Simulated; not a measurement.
# SrO (Fm-3m): Cs_Sr, q = +1, part 2 of 2

Aim: the structure, spin and electronic states of Cs_Sr in SrO (Fm-3m) with charge +1. The model is a cell of 54 host atoms with 1 Sr taken out and 1 Cs put in.

Plane-wave PAW DFT, r2SCAN; relaxation and single points of a defect supercell at fixed charge in a uniform background.

So far: The structure; Relaxation, r2SCAN.

### 3. Levels and charges at this geometry

Level of this step: plane-wave PAW DFT, r2SCAN; single point of a charged defect supercell on the structure relaxed with r2SCAN; PAW set soft_1.

Defect states can disperse in a cell of this size, so the energy is taken again at a 2×2×2 shifted mesh, on the relaxed structure. This run also reports how far each state near the gap is spread.

The sampling is now a 2×2×2 shifted mesh.

Contents of qp1.point/input.yaml:

```yaml
crystal:
  checkpoint: "../qp1.relax_smeared.run"
  host: checkpoint
total_charge: 1
basis:
  ecutwfc: 500
  xc_grid: 2
hamiltonian:
  xc: r2scan
  pseudopotentials: { kind: paw, paw: { folder: soft_1 } }
kpoints:
  mp_grid: { grid: [2, 2, 2], shift: [0.5, 0.5, 0.5] }
scf:
  occupations: { method: fermi_dirac, width: 0.01 }
  max_iter: 60
output:
  forces: true
  eigenvalues: true
  charged_corrections:
    epsilon: 3.86
    static_epsilon: 21.43
    defect_position: [0.5, 0.5, 0.5]
  eigenstates: { localisation: true }
  populations: true
  band_densities: [{ bands: [v1, v1] }, { bands: [c1, c1] }]
  write_density: true
  write_potential: true
  volumetric_format: npy
  elf: true
checkpoint:
  read: "../qp1.relax_smeared.run"
  write: "../qp1.point.run"
  compress: false
  write_wavefunctions: false
  write_every: 100000
```

Command:

```sh
$ dft run input.yaml --threads 4 --pin off --max-ram 15073MiB --backend cpu --events-out ev --progress --plain --runs-dir out
```

Numbers of over 12 decimals in the logs are rounded to 6 here.

The log of the run:

```text
[...]
crystal.checkpoint: the structure is that of <dir>, a `relax` run, at its step 4: its result, under r2scan at a charge of 1 e; 54 atoms read, 0 with a starting moment; crystal.structure_sha256 for this input is
[...]
Crystal: 54 atoms, lattice volume = 927.516 Å³
Basis set: ecut = 500 eV, 23505 PW (Γ), exchange–correlation on 160×160×160 points (8 copies of the dense FFT grid, shifted against one another)
Bands: 269, of which v1, the nominal top of the filled ones, is band 215 counted from 1 (214 counted from 0)
Symmetry: 1 space group operations
[...]
k-points: 4 of 8 (time reversal used)
[...]
Stability of the state it starts from, as read at its close in the unpolarized treatment: not read negative (Ritz values of 1 − χ₀K, real part plus size of imaginary part, from 1.1 to 1.3, by its mixing steps under no symmetry)
[...]
SCF iter  16: F=-113563.579130 eV  HF=-113563.579130 eV  |F-HF|=4.30e-8  |Δ(HF+E_count)|=   4.63e-9  Δρ=2.03e-6  dr2=4.96e-8  dr2_τ=2.22e-9  ethr=2.33e-11  ⟨swp⟩=17.8  Hψ=9091  notcnv=0
SCF 1 converged in 16 iterations: F = -113563.579130 eV  dr2 = 4.96e-8
[...]
SCF converged after 16 iterations
Free energy (F): -113563.579130 eV
[...]
Internal energy: -113563.538741 eV  (E = F + TS)
E sigma→0 (E₀):  -113563.558935 eV
Entropy (-TS):   -0.040389 eV (-0.748 meV/atom)
Fermi energy:    7.463486 eV
[...]
--- Forces (eV/Å), atoms counted from 1 ---
  atom   1  Sr     0.00329441     0.00466540     0.00204361
  atom   2  O      0.00480776    -0.00280711     0.00180962
  [... 22 atoms left out ...]
  atom  25  Sr    -0.00261731    -0.00923768    -0.00412346
  [... 1 atom left out ...]
  atom  27  Cs     0.00331675     0.00158249    -0.00206462
  [... 2 atoms left out ...]
  atom  30  O      0.00344642     0.00352839     0.01058460
  atom  31  Sr     0.00051037    -0.00291162     0.00727135
  [... 1 atom left out ...]
  atom  33  Sr     0.01195596    -0.00241619     0.01007451
  atom  34  O      0.00429934     0.01454874     0.00155495
  [... 1 atom left out ...]
  atom  36  O     -0.00875476    -0.00440000    -0.00336249
  [... 9 atoms left out ...]
  atom  46  O      0.01237522     0.00427700    -0.00143027
  [... 1 atom left out ...]
  atom  48  O     -0.00652840    -0.01006387    -0.00416161
  [... 3 atoms left out ...]
  atom  52  O     -0.00003983    -0.00138854    -0.01241008
  [... 2 atoms left out ...]
  max |Σ_I F_I| component: 4.27e-3 eV/Å
--- Charged-cell corrections in eV (Makov–Payne, q = +1.000 e, ε = 3.860 of the electrons, 21.430 with the ions) ---
[...]
E_corr1          = +0.552417  (monopole, q²α_M/2εL)
  F Makov-Payne    = n/a  (the rows are of the electrons' constant alone; dft place-levels tells what screens the charge)
[...]
--- Band table (eV) ---
[...]
[... further k-points left out ...]
--- Löwdin populations: 54 sites ---
  site symbol       q [e]
     0     Sr      8.3283
     1      O      7.3000
  [... 22 atoms left out ...]
    24     Sr      8.3210
  [... 1 atom left out ...]
    26     Cs      8.0724
  [... 2 atoms left out ...]
    29      O      7.2694
    30     Sr      8.3209
  [... 1 atom left out ...]
    32     Sr      8.3210
    33      O      7.2694
  [... 1 atom left out ...]
    35      O      7.2695
  [... 9 atoms left out ...]
    45      O      7.2696
  [... 1 atom left out ...]
    47      O      7.2692
  [... 3 atoms left out ...]
    51      O      7.2693
  [... 2 atoms left out ...]
  spilling = 0.017374 (of n_electrons = 430.000000)
--- Band densities, each state counted as filled ---
  window                                       electrons  max residual (eV)  cut levels
  bands: [v1, v1]                               2.000000             4.4e-9           1
  bands: [c1, c1]                               2.000000             6.2e-9           1
```

It took 2.4 min on 4 threads of Arm Neoverse V2, shared host; peak memory 5.7 GiB; 9 min of CPU time.

In the SCF lines HF is the Harris–Foulkes energy and dr2 the Hartree energy of the density residual, in eV; the loop may stop once dr2 is under the threshold and the program's other checks hold. Hψ counts applications of the Hamiltonian.

Under r2SCAN at a 2×2×2 shifted mesh the largest force component on this structure is 0.01 eV/Å.

States next to the filling edge at the first k-point, on the run's own zero (eigenstates.tsv). The participation number counts the atoms that a state is spread over, of 54; bands count from 0.

```tsv
spin	band	energy (eV)	occupation	participation	largest share on	share
both	210	7.371	2.00	22.7	O18	0.06
both	211	7.448	1.66	12.6	O52	0.11
both	212	7.451	1.54	8.3	O48	0.19
both	213	7.452	1.53	8.5	O52	0.21
both	214	7.456	1.34	24.3	O28	0.06
both	215	7.456	1.34	24.3	O28	0.06
both	216	11.843	0.00	47.9	Cs27	0.04
both	217	11.920	0.00	48.8	Cs27	0.04
both	218	11.920	0.00	48.8	Cs27	0.04
both	219	12.377	0.00	47.5	Cs27	0.04
both	220	12.377	0.00	47.5	Cs27	0.04
```

Valence electrons by atom (Löwdin), nearest atoms first, with the excess over far atoms of the same element, which can also hold differences between inequivalent host sites (the log counts sites from 0):

```tsv
atom	distance from the centre (Å)	electrons	excess
Cs27	0.00	8.072	-
O52	2.78	7.269	-0.085
O34	2.78	7.269	-0.084
O46	2.78	7.270	-0.084
O36	2.78	7.270	-0.084
O48	2.78	7.269	-0.085
O30	2.78	7.269	-0.084
Sr25	3.66	8.321	-0.004
```

Valence density in the ac plane at fractional y = 0.500, through the centre, with atoms of Sr and Cs within 0.45 Å of it. It is the smooth field of the valence electrons, not physical close to the nuclei.

Ten even steps from '_' (-0.1 e/Å³) to '@' (2.6 e/Å³), each cell a mean:
```
______..__________________....__________________..____________
__..::--==::..__________..--==--..__________..::----::________
__..--%%@@%%++..________::**@@%%**::________..++%%@@##--..____
____--%%@@##@@++..______..**@@##%%##::______..==@@%%%%%%--..__
____..==%%@@@@##::________::##@@@@@@==..______..++%%@@@@**::__
______..--++**++::__________::==****--..________..--**##==::__
__________........____________........______________..::....__
______________________________________________________________
______..________________........________________..____________
__..::----::..________..::------::..________..::----..________
__..--%%@@%%==..______..--==----==--..______..==%%@@##--..____
____--%%@@##@@++..____..::==::__..==::..____..==%%%%%%%%==..__
____..==%%@@@@##::______..--==::..--==..______..++%%@@@@**::__
______..--**##++::________..::--====--::..______..--**##++::__
__________........____________..::::::..____________........__
______________________________________________________________
______________________________________________________________
__..::----::..__________..----::..__________..::----..________
__..--##@@%%++..________::**@@%%**::________..==%%@@##--..____
____::##@@##@@++..______..**@@##%%##::______..==@@%%%%%%--..__
____..==%%@@@@%%--________::##@@@@@@==..______..++@@%%@@**::__
______..::++##++::..________::++##**--..________..--**##++::__
__________........____________....::..______________..::....__
______________________________________________________________
```
Columns run along a (10.9 Å), rows up along c (10.9 Å). Atoms in or near the plane, at fractional coordinates: Sr at (0.17, 0.17), Sr at (0.16, 0.50), Sr at (0.16, 0.84), Sr at (0.50, 0.17), Cs at (0.50, 0.50), Sr at (0.50, 0.84), Sr at (0.84, 0.17), Sr at (0.83, 0.50), Sr at (0.83, 0.83).

Electrostatic potential energy in the ac plane at fractional y = 0.500, through the centre, with atoms of Sr and Cs within 0.45 Å of it. With pseudopotentials it is smooth inside the atoms' cores, unlike the true potential.

Ten even steps from '_' (-143 eV) to '@' (11 eV), each cell a mean:
```
@@@@@@@@@@@@@@@@@@@@@@@@@@@@@@@@@@@@@@@@@@@@@@@@@@@@@@@@@@@@@@
@@@@@@%%%%@@@@@@@@@@@@@@@@%%%%%%@@@@@@@@@@@@@@@@%%%%@@@@@@@@@@
@@@@%%++--==##@@@@@@@@@@@@##----**@@@@@@@@@@@@%%==--++%%@@@@@@
@@@@%%++____::##@@@@@@@@@@##..____++@@@@@@@@@@%%--____==%%@@@@
@@@@@@%%==....++%%@@@@@@@@@@**::__--%%@@@@@@@@@@##--__::##@@@@
@@@@@@@@%%##**##@@@@@@@@@@@@@@##**##%%@@@@@@@@@@@@%%****%%@@@@
@@@@@@@@@@@@@@@@@@@@@@@@@@@@@@@@@@@@@@@@@@@@@@@@@@@@@@@@@@@@@@
@@@@@@@@@@@@@@@@@@@@@@@@@@@@@@@@@@@@@@@@@@@@@@@@@@@@@@@@@@@@@@
@@@@@@@@@@@@@@@@@@@@@@@@@@@@@@@@@@@@@@@@@@@@@@@@@@@@@@@@@@@@@@
@@@@@@%%%%@@@@@@@@@@@@@@@@%%%%%%@@@@@@@@@@@@@@@@%%%%@@@@@@@@@@
@@@@%%++--==##@@@@@@@@@@%%%%%%%%%%%%@@@@@@@@@@%%==--++%%@@@@@@
@@@@%%++____::##@@@@@@@@@@%%%%%%%%%%%%@@@@@@@@%%--____==%%@@@@
@@@@@@%%==__..++%%@@@@@@@@%%%%%%%%%%%%@@@@@@@@@@##--__::**@@@@
@@@@@@@@%%##**##@@@@@@@@@@@@@@%%%%%%%%@@@@@@@@@@@@%%****%%@@@@
@@@@@@@@@@@@@@@@@@@@@@@@@@@@@@@@@@@@@@@@@@@@@@@@@@@@@@@@@@@@@@
@@@@@@@@@@@@@@@@@@@@@@@@@@@@@@@@@@@@@@@@@@@@@@@@@@@@@@@@@@@@@@
@@@@@@@@@@@@@@@@@@@@@@@@@@@@@@@@@@@@@@@@@@@@@@@@@@@@@@@@@@@@@@
@@@@@@%%%%@@@@@@@@@@@@@@@@%%%%%%@@@@@@@@@@@@@@@@%%%%@@@@@@@@@@
@@@@%%**--==##@@@@@@@@@@@@##====**@@@@@@@@@@@@%%++--++%%@@@@@@
@@@@%%++____::##@@@@@@@@@@##..__..**@@@@@@@@@@%%--____==%%@@@@
@@@@@@%%==....++%%@@@@@@@@%%++..__--%%@@@@@@@@@@##::__..**@@@@
@@@@@@@@%%##**##@@@@@@@@@@@@@@##****%%@@@@@@@@@@@@%%****##@@@@
@@@@@@@@@@@@@@@@@@@@@@@@@@@@@@@@@@@@@@@@@@@@@@@@@@@@@@@@@@@@@@
@@@@@@@@@@@@@@@@@@@@@@@@@@@@@@@@@@@@@@@@@@@@@@@@@@@@@@@@@@@@@@
```
Columns run along a (10.9 Å; values clipped at the 3rd and 97th percentile), rows up along c (10.9 Å). Atoms in or near the plane, at fractional coordinates: Sr at (0.17, 0.17), Sr at (0.16, 0.50), Sr at (0.16, 0.84), Sr at (0.50, 0.17), Cs at (0.50, 0.50), Sr at (0.50, 0.84), Sr at (0.84, 0.17), Sr at (0.83, 0.50), Sr at (0.83, 0.83).

ELF in the ac plane at fractional y = 0.500, through the centre, with atoms of Sr and Cs within 0.45 Å of it. It is the smooth field of the valence electrons, not physical close to the nuclei.

Ten even steps from '_' (0.02) to '@' (0.88), each cell a mean:
```
____..::..______..______......______....______......______..__
__::**%%%%**::__....__..++%%%%##==____..____--##%%##++..__....
__--%%@@##%%%%==______..##@@%%%%@@**..______++@@@@%%@@##::____
__..##@@==..##@@==______++@@**..==@@**..____--%%%%::--%%%%::__
____--%%%%==**@@%%..____..**@@**++%%@@--______==%%##==##@@++__
______::**@@@@@@%%::______..++%%@@@@%%--________--%%@@@@@@**__
__....____--++++--____________::==++==..____....__..--++++::__
________________________....__________________________________
____......____________--++****==..____________......______..__
__::**%%%%**::______..**@@@@@@@@%%==________--##%%##++..__....
__--%%@@%%%%%%==____..**@@@@####@@@@++..____++@@@@%%%%%%--____
__..##@@==::##@@==____==@@@@++..==@@@@++____--%%%%--::%%%%::__
____--%%%%==**@@%%..__..++@@%%++--%%@@%%--____++@@##==##@@**__
______::##@@@@@@%%::____..++@@@@@@@@@@%%==______--%%@@@@@@**..
__....____--++++--__________--**%%@@%%##--________..--++++::__
________________________________::----::______________________
____......______..________....________________....________..__
__::**%%%%**::__....____++%%%%##==__________--##%%##++..__....
__--%%@@%%%%%%==______..##@@%%%%@@**..______++@@@@%%%%##::____
__..##@@==::**@@==______++@@**::++@@**..____--%%%%----%%%%::__
____::%%%%==**@@%%..____..##%%++==%%@@--______==%%##--##@@**__
______::##@@@@@@%%::______..++%%@@@@%%==________--%%@@@@@@**..
__....____--++++--____....____::==++==..____....__..==++++::__
______________________________________________________________
```
Columns run along a (10.9 Å), rows up along c (10.9 Å). Atoms in or near the plane, at fractional coordinates: Sr at (0.17, 0.17), Sr at (0.16, 0.50), Sr at (0.16, 0.84), Sr at (0.50, 0.17), Cs at (0.50, 0.50), Sr at (0.50, 0.84), Sr at (0.84, 0.17), Sr at (0.83, 0.50), Sr at (0.83, 0.83).

From the caveats of place-levels on the r2SCAN run of this state at a 2×2×2 shifted mesh, each cut to its opening words:

- charge +1: it parts from the run at its places by a charge that spreads by about 3.2 Å along one vector (1.5 Å or more is wide), by its potential at epsilon 3.86, taken [...]
- charge +1: its alignment with the host at atomic sites is doubtful: the cell is too small to show whether the defect's potential has decayed: take a larger one

### 4. What came out

- charge: +1
- total moment: none, the run has no spin polarisation
- energy over the lowest state of this charge, uncorrected: 0.36 eV
- energy gained in the first finished relaxation of this state as set up: 1.09 eV, from the randomly displaced start
- largest displacement from the ideal sites: 0.20 Å
- neighbours of Cs27: O 2.78, O 2.78, O 2.78, O 2.78, O 2.78, O 2.78 Å
- correction by place-levels, image charge and alignment (r2SCAN): 0.12 eV
- move of Cs27 off its site: 0.00 Å
- states at the filling edge: filled in part

**Reading.** At charge +1 the cell relaxes by 1.09 eV from its start (a figure that depends in part on that start) in its first finished relaxation; after the last one (r2SCAN) atoms stand up to 0.20 Å from the ideal sites. place-levels (r2SCAN) holds charge +1 at 2 μB (lowest) and 0 μB (0.30 eV over the lowest), and puts (+1/0) at 0.08 eV above the valence top, with a gap of 3.80 eV. Another run of this charge, with another spin or start, lies 0.36 eV lower under r2SCAN at a 2×2×2 shifted mesh, so this is not the ground state. The energy fell by 1.090 eV from the randomly displaced start; against the sites as typed, O46 ends farthest off, by 0.20 Å, once the mean shift is taken out. Under r2SCAN at a 2×2×2 shifted mesh, some levels at the filling edge are filled in part, under a smearing of 0.01 eV. Fixed occupations did not converge here, and a width of 0.01 eV did. Limits: r2SCAN makes the gap too small and tends to spread out bound carriers; spin–orbit coupling, which can matter with heavy atoms, is left out.

[Logs are printed without paths, hosts, clocks, repeated set-up lines and the standing remarks that a program may print on its own settings, such as how far it seeks lower states.]

[Hosts, paths, dates, database ids (printed as entryN), source tags and the programs' standing remarks are cut or masked in the printed files.]

[A defect's name tells the site on which it was built; relaxed atoms can leave that site.]

[For some hosts the program warned that the k-mesh of the response run may be too coarse for force constants and the static dielectric constant; such warnings are not shown here.]
